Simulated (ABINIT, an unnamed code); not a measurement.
# ZrSe2 (P-3m1): one start, several treatments of the self-energy

Wanted: the gap of ZrSe2 (P-3m1) under several approximations, with cost.

Calculated with ABINIT 10.8.3; PBE and many-body steps on it, plane waves.

**Experimental background.**

- Gap 1.2 eV: fundamental indirect gap, quoted from earlier experiment; bulk crystal (quoted in “Stress-Tuned Optical Transitions in Layered 1T-MX2 (M= Hf, Zr, Sn; X= S, Se) Crystals”, 2022, arxiv:2210.12074).

Most raw output is cut from this account.

### 1. The starting structure

The structure is trigonal, space group P-3m1 (No. 164). The conventional cell has a = 3.766 Å, b = 3.766 Å, c = 6.150 Å, α = 90.00°, β = 90.00°, γ = 120.00°. Zr has 6 Se at 2.69 Å nearest. Se has 3 Zr at 2.69 Å nearest. Farther neighbours and most contacts between anions are not listed.

 The runs that relaxed it are not among those shown.

### 2. Empty states on the mesh, 3×3×2 mesh, 565 bands

This step: ABINIT 10.8.3; DFT, PBE, plane waves, norm-conserving pseudopotentials.

The sums over transitions need many empty states on a uniform mesh; this step solves for them.

Input file run.abi:

```
acell 3*1.0 Angstrom
rprim 
  3.765999999623 0.000000000087 0.000000000000
  -1.882999999887 3.261451670282 0.000000000000
  0.000000000000 0.000000000000 6.150000000000
ntypat 2
znucl 40 34
natom 3
typat 1 2 2
xred 
  -0.000000000000 -0.000000000000 0.000000000000
  0.666666666667 0.333333333333 0.741954167904
  0.333333333333 0.666666666667 0.258045832096
pp_dirpath "pseudos"
pseudos "Zr.upf, Se.upf"
ecut 48
ngkpt 3 3 2
nshiftk 1
shiftk 0 0 0
kptopt 1
chksymbreak 0
iscf -2
irdden 1
istwfk *1
nband 565
nbdbuf 50
tolwfr 1e-09
nstep 60
prtvol 0
indata_prefix "in"
outdata_prefix "out"
tmpdata_prefix "tmp"
```

Command:

```sh
$ OMP_NUM_THREADS=1 mpirun -n 8 abinit run.abi > log
```

Wall time 20 min (8 MPI ranks of Arm Neoverse N1, shared host); peak memory 1.2 GiB; 2.4 h of CPU time.

Numbers from this step:

```
gap                                                           : 0.4748 eV
k of the valence top                                          : 0, 0, 0
k of the conduction bottom                                    : 0.3333, 0, 0.5
least direct gap                                              : 1.023 eV
k points computed                                             : 6
lowest point of the top converged band, above the valence top : 186.9281 eV
```

On this mesh the gap is 0.475 eV.

The density comes from a self-consistent run that is not shown.

### 3. Screening, 3×3×2 mesh, 227 bands, screening to 176.9 eV

The RPA dielectric matrix is built and inverted for each q.

This step: RPA screening on PBE, plane waves, norm-conserving pseudopotentials.

Edit run.abi of step 2 so:

```diff
@@ -21,10 +21,11 @@
 chksymbreak 0
-iscf -2
-irdden 1
 istwfk *1
-nband 565
-nbdbuf 50
-tolwfr 1e-09
-nstep 60
-prtvol 0
+occopt 1
+irdwfk 1
+optdriver 3
+nband 227
+ecuteps 6.5
+inclvkb 2
+awtr 1
+symchi 1
 indata_prefix "in"
```

Wall time 3 min (8 MPI ranks); peak memory 2.6 GiB; 23 min of CPU time.

This step gave:

```yaml
eps_infinity_with_local_fields_on_this_mesh_along_the_program_s_q_direction: 33.23
the_same_without_local_fields: 38.39
plasma_frequency: 33.09 eV
plane_waves_in_the_screening_matrix: 391
```

Local fields lower ε∞ by 13 %. On a Γ-centred mesh this coarse the value itself is usually too large, while a short band sum pulls it down.

### 4. G0W0, Godby-Needs plasmon pole

The self-energy is evaluated for the states that the input lists, and the levels follow from it, in one-shot runs by the linearised quasiparticle equation.

This step: G0W0 on PBE, plane waves, norm-conserving pseudopotentials.

Edit run.abi of step 3 so:

```diff
@@ -24,8 +24,17 @@
 irdwfk 1
-optdriver 3
+optdriver 4
 nband 227
+gwcalctyp 0
+ecutsigx 48
+symsigma 1
+nkptgw 2
+kptgw 
+  0.0000000000 0.0000000000 0.0000000000
+  0.3333333333 0.0000000000 0.5000000000
+bdgw 
+  28 32
+  29 32
 ecuteps 6.5
-inclvkb 2
-awtr 1
-symchi 1
+irdscr 1
+ppmodel 1
 indata_prefix "in"
```

It took 40 s on 8 MPI ranks; peak memory 2.1 GiB.

This step gave:

```yaml
g0w0_gap_on_the_points_computed: 1.045 eV
starting_gap_on_the_mesh: 0.4748 eV
k_of_the_valence_top: 0, 0, 0
k_of_the_conduction_bottom: 0.3333, 0, 0.5
z_at_the_valence_top: 0.792
z_at_the_conduction_bottom: 0.791
least_direct_g0w0_gap_on_the_computed_points: 1.752 eV
```

The gap on the mesh goes from 0.47 eV to 1.04 eV, a correction of +0.57 eV.

### 5. G0W0, von der Linden-Horsch plasmon pole

Edit run.abi of step 4 so:

```diff
@@ -38,3 +38,3 @@
 irdscr 1
-ppmodel 1
+ppmodel 3
 indata_prefix "in"
```

It took 19 s on 8 MPI ranks; peak memory 1.9 GiB.

This step gave:

```yaml
g0w0_gap_on_the_points_computed: 1.149 eV
starting_gap_on_the_mesh: 0.4748 eV
k_of_the_valence_top: 0, 0, 0
k_of_the_conduction_bottom: 0.3333, 0, 0.5
z_at_the_valence_top: 0.864
z_at_the_conduction_bottom: 0.865
least_direct_g0w0_gap_on_the_computed_points: 1.918 eV
```

Against G0W0 in ABINIT (3×3×2 mesh, 227 bands, screening to 176.9 eV, Godby-Needs plasmon pole), the gap moves by +0.104 eV.

### 6. G0W0, Engel-Farid plasmon pole

Edit run.abi of step 5 so:

```diff
@@ -38,3 +38,3 @@
 irdscr 1
-ppmodel 3
+ppmodel 4
 indata_prefix "in"
```

It took 20 s on 8 MPI ranks; peak memory 1.9 GiB.

Numbers from this step:

| Quantity | Value |
| --- | --- |
| G0W0 gap on the points computed | 1.135 eV |
| starting gap on the mesh | 0.4748 eV |
| k of the valence top | 0, 0, 0 |
| k of the conduction bottom | 0.3333, 0, 0.5 |
| least direct G0W0 gap on the computed points | 1.855 eV |

Against G0W0 in ABINIT (3×3×2 mesh, 227 bands, screening to 176.9 eV, Godby-Needs plasmon pole), the gap moves by +0.090 eV.

### 7. One-shot Hartree-Fock

This step: one-shot Hartree-Fock on PBE, plane waves, norm-conserving pseudopotentials.

Edit run.abi of step 6 so:

```diff
@@ -25,4 +25,4 @@
 optdriver 4
-nband 227
-gwcalctyp 0
+nband 34
+gwcalctyp 5
 ecutsigx 48
@@ -36,5 +36,4 @@
   29 32
-ecuteps 6.5
-irdscr 1
-ppmodel 4
+ixc_sigma 40
+fftgw 31
 indata_prefix "in"
```

The job ended after 6.3 s (8 MPI ranks; peak memory 1.3 GiB).

This step gave:

| Item | Value |
| --- | --- |
| quasiparticle gap on the points computed | 7.105 eV |
| starting gap on the mesh | 0.4748 eV |
| k of the valence top | 0, 0, 0 |
| k of the conduction bottom | 0.3333, 0, 0.5 |
| least direct quasiparticle gap on the computed points | 8.482 eV |

Against G0W0 in ABINIT (3×3×2 mesh, 227 bands, screening to 176.9 eV, Godby-Needs plasmon pole), the gap moves by +6.060 eV.

### 8. Side by side

Times are wall times on 8 MPI ranks of Arm Neoverse N1, shared host, good to a factor of about two. A run's time includes the screening step that it read.

| run | mesh | bands | screening cutoff (eV) | DFT gap (eV) | gap on the mesh (eV) | direct (eV) | ε∞ used | time |
| --- | --- | --- | --- | --- | --- | --- | --- | --- |
| G0W0, Godby-Needs plasmon pole | 3×3×2 | 227 | 176.9 | 0.475 | 1.045 | 1.752 | 33.23 | 3.7 min |
| G0W0, von der Linden-Horsch plasmon pole | 3×3×2 | 227 | 176.9 | 0.475 | 1.149 | 1.918 | 33.23 | 3.3 min |
| G0W0, Engel-Farid plasmon pole | 3×3×2 | 227 | 176.9 | 0.475 | 1.135 | 1.855 | 33.23 | 3.3 min |
| one-shot Hartree-Fock | 3×3×2 | - | - | 0.475 | 7.105 | 8.482 | - | 6.3 s |

### 9. Outcome

```json
{
  "G0W0, Godby-Needs plasmon pole": "1.045 eV",
  "G0W0, von der Linden-Horsch plasmon pole": "1.149 eV",
  "G0W0, Engel-Farid plasmon pole": "1.135 eV",
  "one-shot Hartree-Fock": "7.105 eV",
  "known limits": "not at the basis limit; mesh may overstate the screening; no spin-orbit coupling; coarse k mesh"
}
```

In words: G0W0, von der Linden-Horsch plasmon pole: +0.104 eV against G0W0, Godby-Needs plasmon pole. G0W0, Engel-Farid plasmon pole: +0.090 eV against G0W0, Godby-Needs plasmon pole. One-shot Hartree-Fock: +6.060 eV against G0W0, Godby-Needs plasmon pole. Bare exchange alone opens the gap to 7.11 eV; against G0W0, correlation takes back 6.06 eV. Against experiment, by G0W0, Godby-Needs plasmon pole: the gap of 1.04 eV lies −0.16 eV from the measured 1.2 eV (indirect, quoted 2022). These are gaps on the mesh, at modest bands and cutoff. The calculation has static nuclei and no excitons; a measured gap holds zero-point and thermal motion, which mostly lowers it. Bands and cutoff are finite, so the gap is not at the basis limit. The miss can reach some tenths of an eV and take either sign; the mesh is an error of its own. In the G0W0 runs levels were corrected at 2 k points alone, so a gap called «on the mesh» is the least over those, and an edge elsewhere would be missed. A denser mesh or path gives a starting gap of 0.19 eV: the GW mesh misses a band edge, so its gaps are not the fundamental one. The 3×3×2 mesh is coarse for this cell, which bears on the long-range parts of exchange and screening. For the PBE start: The RPA ε∞ on this mesh reaches over 25; with a narrow direct gap a coarse mesh can overstate it, and the correction is then too small. The many-body steps are scalar-relativistic: spin-orbit coupling is not in them.

[Paths, hosts, dates, memory and timing lines, banners, echoed tables and standing remarks are left out of the program output.]

[Logs are printed without paths, hosts, clocks, repeated set-up lines and the standing remarks that a program may print on its own settings, such as how far it seeks lower states.]

[Runs of the session that timed out or met a known fault of the program may be left out.]

[Hosts, paths, dates, database ids (printed as entryN), source tags and the programs' standing remarks are cut or masked in the printed files.]

[G0W0 gaps are taken among the corrected bands and points alone; a level outside them can change the order at an edge.]

[Where the unnamed code stands beside ABINIT at settings called matched, ABINIT's density can come from a denser mesh and the files from another edition; pairs whose starting gaps differed by over 0.03 eV were left out, so agreement reads better than it is.]
